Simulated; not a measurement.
# What Be (Im-3m, 1 atom in the cell) distorts into, part 2 of 2

Wanted: the energy along a soft mode of Be (Im-3m, 1 atom in the cell) and the structure at the end.

DFT PBEsol, scalar-relativistic, plane waves, PAW.

So far, highest frequency on the path or at a solved wavevector (cm⁻¹): step 2 (response at finite wavevector) 686. Also lowest frequency on the path (cm⁻¹): step 2 -40.0.

This is not the structure that Be takes at ambient pressure and room temperature (hexagonal, No. 194); it is a model or a phase of other conditions.

**6. Relaxing from the distorted cell**

Starting from the lowest point found, all atoms and the cell are let go, so that strain and other modes of the same symmetry can join in.

Input file input.yaml:

```yaml
crystal:
  lattice:
    - [-1.2464343307, 1.2464343307, 1.2464343307]
    - [1.2464343307, -1.2464343307, 1.2464343307]
    - [2.4928686614, 2.4928686614, 0.0]
  atoms:
    - { symbol: Be, position: [-0.0397112575, 0.0397112575, 0.0] }
    - { symbol: Be, position: [0.5397112575, 0.4602887425, 0.5] }
kpoints:
  mp_grid: { grid: [18, 18, 12] }
hamiltonian:
  xc: pbesol
scf:
  occupations: { method: methfessel_paxton, width: 0.15 }
output:
  forces: true
  stress: true
  eigenvalues: true
relax:
  adjacent_minimum: "off"
  f_tol: 0.002
  max_steps: 120
  cell: { stress_tol: 0.03 }
```

Started as:

```console
$ dft run input.yaml --threads 4 --pin off --max-ram 7168MiB --backend cpu --events-out ev --progress --plain --runs-dir out
```

Numbers of over 12 decimals in the logs are rounded to 6 here.

Output:

```text
[...]
Crystal: 2 atoms, lattice volume = 15.492 Å³
Basis set: ecut = 420 eV, 291 PW (Γ), exchange–correlation on 30×30×48 points (8 copies of the dense FFT grid, shifted against one another)
Bands: 6, of which v1, the nominal top of the filled ones, is band 2 counted from 1 (1 counted from 0)
Symmetry: 8 space group operations
[...]
k-points: 637 of 3888
[...]
SCF iter   1: F=—  HF=-180.510663 eV  |F-HF|=—  |Δ(HF+E_count)|=         —  Δρ=1.29e-3  dr2=1.56e-4  ethr=1.77e-3  ⟨swp⟩=5.2  Hψ=32438  notcnv=0
[...]
SCF iter   4: F=-180.510620 eV  HF=-180.510620 eV  |F-HF|=4.55e-10  |Δ(HF+E_count)|=   1.92e-7  S|Δr|=    0.00e0  Δρ=9.84e-7  dr2=4.89e-11  ethr=2.50e-9  ⟨swp⟩=3.3  Hψ=10774  notcnv=0
SCF 1 converged in 4 iterations: F = -180.510620 eV  dr2 = 4.89e-11
[...]
relax step   1: F+E_penalty+E_count = -180.51061969 eV  Δ(F+E_penalty+E_count) = +0.000e0 eV  max|allowed force component| = 2.269e-2 eV/Å  Δτ_max = 0.0000 Å  P = +1.196 GPa  Ω = 15.492 Å³  (4 SCF iters, dr2 threshold 1.00e-7 eV, accepted)
Crystal: 2 atoms, lattice volume = 15.525 Å³
Basis set: ecut = 420 eV, 301 PW (Γ), exchange–correlation on 30×30×48 points (8 copies of the dense FFT grid, shifted against one another)
[...]
iter 1 solved again at ethr=3.74e-5 eV; its pass at ethr=3.10e-3 eV (dr2=1.50e-3 eV) is discarded
[...]
SCF iter   5: F=-180.567395 eV  HF=-180.567395 eV  |F-HF|=3.98e-13  |Δ(HF+E_count)|=  8.70e-12  S|Δr|=    0.00e0  Δρ=2.79e-7  dr2=6.36e-12  ethr=4.94e-11  ⟨swp⟩=1.2  Hψ=9685  notcnv=0
SCF 2 converged in 5 iterations: F = -180.567395 eV  dr2 = 6.36e-12
[...]
relax step   2: F+E_penalty+E_count = -180.56739512 eV  Δ(F+E_penalty+E_count) = -5.678e-2 eV  max|allowed force component| = 2.170e-1 eV/Å  Δτ_max = 0.0155 Å  P = +1.161 GPa  Ω = 15.525 Å³  energy of the carried Pulay correction = -4.656e-6 eV  (5 SCF iters, dr2 threshold 2.00e-7 eV, accepted)
Crystal: 2 atoms, lattice volume = 15.589 Å³
Basis set: ecut = 420 eV, 311 PW (Γ), exchange–correlation on 30×30×48 points (8 copies of the dense FFT grid, shifted against one another)
[...]
SCF iter   5: F=-180.687301 eV  HF=-180.687301 eV  |F-HF|=1.71e-12  |Δ(HF+E_count)|=   1.13e-9  S|Δr|=    0.00e0  Δρ=7.47e-7  dr2=5.44e-11  ethr=1.13e-10  ⟨swp⟩=1.4  Hψ=9875  notcnv=0
SCF 3 converged in 5 iterations: F = -180.687301 eV  dr2 = 5.44e-11
[...]
relax step   3: F+E_penalty+E_count = -180.68730073 eV  Δ(F+E_penalty+E_count) = -1.199e-1 eV  max|allowed force component| = 8.030e-2 eV/Å  Δτ_max = 0.1094 Å  P = +0.604 GPa  Ω = 15.589 Å³  energy of the carried Pulay correction = -1.346e-5 eV  (5 SCF iters, dr2 threshold 2.00e-7 eV, accepted)
[... from here on, the SCF cycles and remarks between the steps are left out ...]
relax step   4: F+E_penalty+E_count = -180.68218044 eV  Δ(F+E_penalty+E_count) = +5.120e-3 eV  max|allowed force component| = 6.090e-2 eV/Å  Δτ_max = 0.0509 Å  P = +1.212 GPa  Ω = 15.534 Å³  energy of the carried Pulay correction = -5.879e-6 eV  (4 SCF iters, dr2 threshold 2.00e-7 eV, rejected (line search))
relax step   5: F+E_penalty+E_count = -180.69564668 eV  Δ(F+E_penalty+E_count) = -8.346e-3 eV  max|allowed force component| = 4.705e-4 eV/Å  Δτ_max = 0.0273 Å  P = +0.322 GPa  Ω = 15.628 Å³  energy of the carried Pulay correction = -1.877e-5 eV  (5 SCF iters, accepted)
relax step   6: F+E_penalty+E_count = -180.69625431 eV  Δ(F+E_penalty+E_count) = -6.076e-4 eV  max|allowed force component| = 6.189e-4 eV/Å  Δτ_max = 0.0010 Å  P = +0.081 GPa  Ω = 15.646 Å³  energy of the carried Pulay correction = -2.132e-5 eV  (3 SCF iters, dr2 threshold 2.00e-7 eV, accepted)
relax step   7: F+E_penalty+E_count = -180.69625522 eV  Δ(F+E_penalty+E_count) = -9.110e-7 eV  max|allowed force component| = 5.827e-4 eV/Å  Δτ_max = 0.0000 Å  P = +0.049 GPa  Ω = 15.650 Å³  energy of the carried Pulay correction = -2.186e-5 eV  (2 SCF iters, dr2 threshold 2.00e-7 eV, accepted)
relax step   8: F+E_penalty+E_count = -180.69629441 eV  Δ(F+E_penalty+E_count) = -3.919e-5 eV  max|allowed force component| = 1.577e-4 eV/Å  Δτ_max = 0.0004 Å  P = +0.005 GPa  Ω = 15.658 Å³  energy of the carried Pulay correction = -2.285e-5 eV  (3 SCF iters, dr2 threshold 2.00e-7 eV, accepted)
relax step   9: F+E_penalty+E_count = -180.69629459 eV  Δ(F+E_penalty+E_count) = -1.787e-7 eV  max|allowed force component| = 2.907e-5 eV/Å  Δτ_max = 0.0001 Å  P = +0.000 GPa  Ω = 15.658 Å³  energy of the carried Pulay correction = -2.295e-5 eV  (2 SCF iters, dr2 threshold 2.49e-9 eV, accepted)
relax step  10: F+E_penalty+E_count = -180.69672531 eV  Δ(F+E_penalty+E_count) = -4.307e-4 eV  max|allowed force component| = 6.871e-5 eV/Å  Δτ_max = 0.0000 Å  P = +0.036 GPa  Ω = 15.658 Å³  stress off target by 9.06e-2 GPa  SCF on the basis re-selected at this cell (its energy is not comparable with the rows above)  (4 SCF iters)
relax step  11: F+E_penalty+E_count = -180.69672604 eV  Δ(F+E_penalty+E_count) = -7.350e-7 eV  max|allowed force component| = 2.295e-5 eV/Å  Δτ_max = 0.0001 Å  P = +0.001 GPa  Ω = 15.663 Å³  energy of the carried Pulay correction = -7.586e-7 eV  (2 SCF iters, dr2 threshold 2.05e-8 eV, accepted)
[...]
SCF iter   4: F=-180.696727 eV  HF=-180.696727 eV  |F-HF|=1.42e-12  |Δ(HF+E_count)|=  5.71e-12  S|Δr|=    0.00e0  Δρ=1.89e-7  dr2=1.62e-12  ethr=1.00e-12  ⟨swp⟩=4.0  Hψ=9670  notcnv=0
SCF 12 converged in 4 iterations: F = -180.696727 eV  dr2 = 1.62e-12
relax step  12: F+E_penalty+E_count = -180.69672675 eV  Δ(F+E_penalty+E_count) = -7.029e-7 eV  max|allowed force component| = 1.508e-5 eV/Å  Δτ_max = 0.0000 Å  P = +0.001 GPa  Ω = 15.663 Å³  stress off target by 1.99e-3 GPa  SCF on the basis re-selected at this cell (its energy is not comparable with the rows above)  (4 SCF iters)
[...]
SCF converged after 4 iterations
[...]
Free energy (F): -180.696727 eV
[...]
Internal energy: -180.696456 eV  (E = F + TS)
E sigma→0 (E₀):  -180.696659 eV
Entropy (-TS):   -0.000271 eV (-0.135 meV/atom)
Fermi energy:    8.360248 eV
[...]
--- Forces (eV/Å), atoms counted from 1 ---
  atom   1  Be    -0.00001508     0.00001508     0.00000000
  atom   2  Be     0.00001508    -0.00001508    -0.00000000
  max |Σ_I F_I| component: 0.00e0 eV/Å
--- Stress (GPa, compression-positive) ---
        0.001566      -0.000428      -0.000000
       -0.000428       0.001566       0.000000
       -0.000000       0.000000       0.001281
  P = ⅓ Tr σ = 0.0015 GPa (0.015 kbar)
--- Band table (eV; the first three rows and the last of 637) ---
[...]
--- Relaxed structure (10 steps of the walk, 9 accepted, 2 SCFs on fresh bases) ---
  F+E_penalty+E_count = -180.69672675 eV   max|allowed force component| = 1.508e-5 eV/Å   (the final SCF, on the basis selected at the relaxed cell)
  cell:  # Å, volume = 15.6627 Å³
    - [-1.379164, 1.379164, 1.126085]
    - [1.379164, -1.379164, 1.126085]
    - [2.521270, 2.521270, 0]
  atoms:
    - { symbol: Be, position: [-0.083334, 0.083334, 0.0] }
    - { symbol: Be, position: [0.583334, 0.416666, 0.5] }
```

The job ended after 16 s (4 threads of Arm Neoverse V1, shared host; peak memory 0.38 GiB; 60 s of CPU time).

The steps of the relaxation:

| step | energy less that of the first step (eV) | largest force component (eV/Å) | pressure (GPa) | volume (Å³) |
| --- | --- | --- | --- | --- |
| 1 | 0.0000 | 0.0227 | 1.20 | 15.49 |
| 2 | -0.0568 | 0.2170 | 1.16 | 15.53 |
| 3 | -0.1767 | 0.0803 | 0.60 | 15.59 |
| 4 | -0.1716 | 0.0609 | 1.21 | 15.53 |
| 5 | -0.1850 | 0.0005 | 0.32 | 15.63 |
| 6 | -0.1856 | 0.0006 | 0.08 | 15.65 |
| 7 | -0.1856 | 0.0006 | 0.05 | 15.65 |
| 8 | -0.1857 | 0.0002 | 0.01 | 15.66 |
| 9 | -0.1857 | 0.0000 | 0.00 | 15.66 |
| 10* | -0.1861 | 0.0001 | 0.04 | 15.66 |
| 11 | -0.1861 | 0.0000 | 0.00 | 15.66 |
| 12* | -0.1861 | 0.0000 | 0.00 | 15.66 |

Relaxation steps marked * repeat the geometry before them on a plane-wave basis chosen anew for their cell, so energy and pressure can jump there. Relaxation step 4 was tried and not accepted.

Forces are held to the 8 operations that the run works with; a distortion that breaks them can't arise in this run.

| cell as run | before | after | change |
| --- | --- | --- | --- |
| a (Å) | 2.159 | 2.252 | +4.3 % |
| b (Å) | 2.159 | 2.252 | +4.3 % |
| c (Å) | 3.525 | 3.566 | +1.1 % |
| γ (°) | 109.47 | 120.00 | +9.6 % |
| volume (Å³/atom) | 7.75 | 7.83 | +1.1 % |

The atoms that moved most (Å, as changes of fractional coordinates times the final cell):

| atom | dx | dy | dz | length |
| --- | --- | --- | --- | --- |
| Be1 | 0.120 | -0.120 | 0.000 | 0.170 |
| Be2 | -0.120 | 0.120 | 0.000 | 0.170 |

Final coordinates:

```
Be
1.0
    -1.37916    1.37916    1.12609
     1.37916   -1.37916    1.12609
     2.52127    2.52127    0.00000
Be
2
Cartesian
  0.2299 -0.2299 0.0000
  1.0308 1.4905 1.1261
```

Numbers from this step:

```
pressure        : 0.001471 GPa
volume per atom : 7.831 Å³
```

The distorted start has space group Cmcm; the relaxation ends in P6_3/mmc.

**7. The new phase in its own primitive cell**

The relaxed structure is symmetrised, reduced to its primitive cell and relaxed tightly, as its phonons need.

input.yaml, the sections that differ from step 6:

```yaml
crystal:
  lattice:
    - [2.2521671657, 0.0, 0.0]
    - [-1.1260835828, 1.950433979, 0.0]
    - [0.0, 0.0, 3.5656142435]
  atoms:
    - { symbol: Be, position: [0.6666666667, 0.3333333333, 0.75] }
    - { symbol: Be, position: [0.3333333333, 0.6666666667, 0.25] }
kpoints:
  mp_grid: { grid: [21, 21, 12] }
relax:
  adjacent_minimum: "off"
  f_tol: 0.001
  max_steps: 60
  cell: { stress_tol: 0.01 }
# hamiltonian, scf, output: as in step 6
```

Output:

```text
[...]
Crystal: 2 atoms, lattice volume = 15.663 Å³
Basis set: ecut = 420 eV, 311 PW (Γ), exchange–correlation on 32×32×48 points (8 copies of the dense FFT grid, shifted against one another)
Bands: 6, of which v1, the nominal top of the filled ones, is band 2 counted from 1 (1 counted from 0)
Symmetry: 24 space group operations
[...]
k-points: 336 of 5292
[...]
P = ⅓ Tr σ = 0.0087 GPa (0.087 kbar)
--- Band table (eV; the first three rows and the last of 336) ---
[...]
--- Relaxed structure (3 steps of the walk, 3 accepted, 1 SCFs on fresh bases) ---
[...]
cell:  # Å, volume = 15.6684 Å³
    - [2.254863, -2.8902125546338358e-11, 0.0]
    - [-1.127431, 1.952769, 0.0]
    - [0.0, 0.0, 3.558387]
  atoms:
    - { symbol: Be, position: [0.666667, 0.333333, 0.750000] }
    - { symbol: Be, position: [0.333333, 0.666667, 0.25] }
[key lines of the parts left out:]
SCF converged after 4 iterations
Free energy (F): -180.696519 eV
Fermi energy:    8.228937 eV
```

It took 3.1 s on 4 threads; peak memory 0.33 GiB.

Relaxation path:

| step | energy less that of the first step (eV) | largest force component (eV/Å) | pressure (GPa) | volume (Å³) |
| --- | --- | --- | --- | --- |
| 1 | 0.0000 | 0.0000 | 0.02 | 15.66 |
| 2 | -0.0001 | 0.0000 | 0.02 | 15.67 |
| 3 | -0.0001 | 0.0000 | 0.01 | 15.67 |
| 4* | -0.0001 | 0.0000 | 0.01 | 15.67 |

Relaxation steps marked * repeat the geometry before them on a plane-wave basis chosen anew for their cell, so energy and pressure can jump there.

The run keeps the 24 symmetry operations that it works with, so distortions that break them were not tested.

| conventional cell, symmetrised | before | after | change |
| --- | --- | --- | --- |
| a (Å) | 2.252 | 2.255 | +0.1 % |
| b (Å) | 2.252 | 2.255 | +0.1 % |
| c (Å) | 3.566 | 3.558 | -0.2 % |
| volume (Å³/atom) | 7.83 | 7.83 | +0.0 % |

The relaxed structure:

```xyz
2
Lattice="2.2549 0.0000 0.0000 -1.1274 1.9528 0.0000 0.0000 0.0000 3.5584" Properties=species:S:1:pos:R:3 pbc="T T T"
Be    1.1274    0.6509    2.6688
Be    0.0000    1.3018    0.8896
```

This step gave:

| Property | Result |
| --- | --- |
| pressure | 0.008660 GPa |
| volume per atom | 7.834 Å³ |

The forces vanish by symmetry and the pressure is 0.009 GPa, within the tolerances set. The cell now holds 7.83 Å³/atom.

**8. Modes of the new phase, k-mesh 21×21×12**

A relaxed structure may still be a saddle point, so its zone-centre modes are computed. No field response is asked, since the mesh shows no gap.

input.yaml, the sections that differ from step 7:

```yaml
crystal:
  lattice:
    - [2.2548628953, 0.0, 0.0]
    - [-1.1274314476, 1.9527685494, 0.0]
    - [0.0, 0.0, 3.558386995]
  atoms:
    - { symbol: Be, position: [0.6666666667, 0.3333333333, 0.75] }
    - { symbol: Be, position: [0.3333333333, 0.6666666667, 0.25] }
output:
  eigenvalues: true
phonons:
  method: dfpt
# kpoints, hamiltonian, scf: as in step 7
# relax: removed
```

Output:

```text
zone centre: on kpoints.mp_grid the ground state, and the responses unless they are solved on pairs of k-points, stand on 847 of the mesh's 5292 k-points, reduced under 4 symmetry operations, with k and −k counted as one. Each operation leaves every solved displacement unchanged or reverses it
[...]
Crystal: 2 atoms, lattice volume = 15.668 Å³
Basis set: ecut = 420 eV, 311 PW (Γ), exchange–correlation on 32×32×48 points (8 copies of the dense FFT grid, shifted against one another)
Bands: 6, of which v1, the nominal top of the filled ones, is band 2 counted from 1 (1 counted from 0)
Symmetry: 24 space group operations
k-points: 847 of 5292 (irreducible under 4 space group operations, time reversal used)
[...]
SCF iter   1: F=—  HF=-180.696656 eV  |F-HF|=—  |Δ(HF+E_count)|=         —  Δρ=1.60e-3  dr2=3.00e-4  ethr=1.77e-3  ⟨swp⟩=5.4  Hψ=43163  notcnv=0
[...]
SCF iter   6: F=-180.696519 eV  HF=-180.696519 eV  |F-HF|=5.68e-14  |Δ(HF+E_count)|=  2.84e-13  S|Δr|=    0.00e0  Δρ=2.66e-8  dr2=4.27e-14  ethr=1.00e-12  ⟨swp⟩=4.1  Hψ=12820  notcnv=0
SCF 1 converged in 6 iterations: F = -180.696519 eV  dr2 = 4.27e-14
[...]
DFPT response loops at Γ: preconditioner auto → Kerker (q_TF=auto, 2.173 Å⁻¹) (partly filled bands, converged f_vac=0.000); β = 1.00, the filter's whole step (`scf.mixing.beta` (0.50) is not read by the response loops under this deck's `scf.mixing.preconditioner`; to damp them name `kerker` or `kerker_dos`, under which they read `scf.mixing.beta`, and type it under 1.00, their step now; both keys bind the ground state too); Broyden in place of MSR1
SCF converged after 6 iterations
[...]
Free energy (F): -180.696519 eV
[...]
Internal energy: -180.695867 eV  (E = F + TS)
E sigma→0 (E₀):  -180.696356 eV
Entropy (-TS):   -0.000652 eV (-0.326 meV/atom)
Fermi energy:    8.228937 eV
[...]
--- Band table (eV; the first three rows and the last of 847) ---
[...]
--- Phonons (Γ-DFPT): 2 representative perturbations + reference, on 847 of 5292 k-points (Σ response iterations 6) ---
  k mesh reduced under 4 symmetry operations, with k and −k counted as one. Each operation leaves every solved displacement unchanged or reverses it
  ASR residual: 1.889e-4 → 0.000e0 eV/Å²; symmetrization residual: 1.363e-11 eV/Å²
  ASR residual per site (eV/Å²): 1.89e-4 1.89e-4
  Γ frequencies (cm⁻¹): 0.00 0.00 0.00 461.25 461.25 700.56
  non-analytic LO–TO correction: not included (Born effective charges unavailable; polar crystals: no LO–TO splitting at Γ)
```

Elapsed: 4.9 s, on 4 threads; peak memory 0.52 GiB.

Numbers from this step:

```
sum-rule residual before enforcement                    : 1.89e-4 eV/Å²
point group                                             : 6/mmm
highest optical mode at the zone centre (no LO-TO term) : 700.6 cm⁻¹
lowest optical zone-centre mode                         : 461.2 cm⁻¹
```

Patterns of degenerate modes are one choice out of their space. Modes at Γ:

| mode | frequency (cm⁻¹) | symmetry |
| --- | --- | --- |
| 1 | 0.0 | acoustic |
| 2 | 0.0 | acoustic |
| 3 | 0.0 | acoustic |
| 4 | 461.2 | E2g |
| 5 | 461.2 | E2g |
| 6 | 700.6 | B1g |

Displacements in mode 5 (461.2 cm⁻¹), the largest set to 1:
```
Be1  0.00  1.00  0.00
Be2  0.00 -1.00  0.00
```

Displacements in mode 6 (700.6 cm⁻¹), the largest set to 1:
```
Be1  0.00  0.00  1.00
Be2  0.00  0.00 -1.00
```

Before it was imposed, the acoustic sum rule was missed by 1.9e-4 eV/Å². Small misses are needed for a sound result but don't prove that mesh and cutoff are converged. The lowest optical mode is real, 461 cm⁻¹.

**9. The phases reached**

The phases reached along the modes that were followed are set side by side.

Energies are those of the first relaxation, on the mesh of the frozen mode; space group, volume and gap are those of the last relaxation. Phases, by row:

| mode frozen in | space group | energy from parent (meV/atom) | volume (Å³/atom) | gap on mesh (eV) | lowest zone-centre optical mode (cm⁻¹) | largest shift (Å) |
| --- | --- | --- | --- | --- | --- | --- |
| parent | Im-3m | 0 | 7.746 | 0 | – | – |
| q = (0, 0, -0.5), 40i cm⁻¹ | P6_3/mmc | -95.92 | 7.83 | 0 | 461.2 | 0.325 |

**10. Results**

```json
{
  "unstable mode of the parent": "q = (0, 0, -0.5), 40i cm⁻¹",
  "depth at the lowest point sampled": "2.86 meV/atom",
  "largest atomic shift at that point": "0.14 Å",
  "space group reached (within 0.01 Å)": "P6_3/mmc",
  "energy gained over the parent (first relaxation, on the mesh of the frozen mode)": "95.9 meV/atom",
  "volume per atom, phase reached": "7.83 Å³",
  "lowest optical zone-centre mode, phase reached": "461 cm⁻¹",
  "highest optical mode at the zone centre (no LO-TO term), phase reached": "701 cm⁻¹"
}
```

Along this mode the structure falls into P6_3/mmc, 95.9 meV/atom below the parent. At the parent's cell the well is 2.861 meV/atom deep on the steps tried, with its lowest point at a shift of 0.14 Å. Relaxing atoms and cell changes the gain by +93.06 meV/atom against the lowest step (energies at zero smearing). Most of the total comes from this relaxation. The new phase has no imaginary mode at the zone centre of its cell; other wavevectors were not checked. Each path keeps the symmetry of its pattern, so a lower phase may lie along a pattern not tried. With no gap, or one that is small against the smearing, the frequencies hang on the k mesh and the smearing, most of all near Kohn anomalies. A phonon run warned that its eigensolver left some bands unconverged in a pass.

[Logs are printed without paths, hosts, clocks, repeated set-up lines and the standing remarks that a program may print on its own settings, such as how far it seeks lower states.]

[Hosts, paths, dates, database ids (printed as entryN), source tags and the programs' standing remarks are cut or masked in the printed files.]
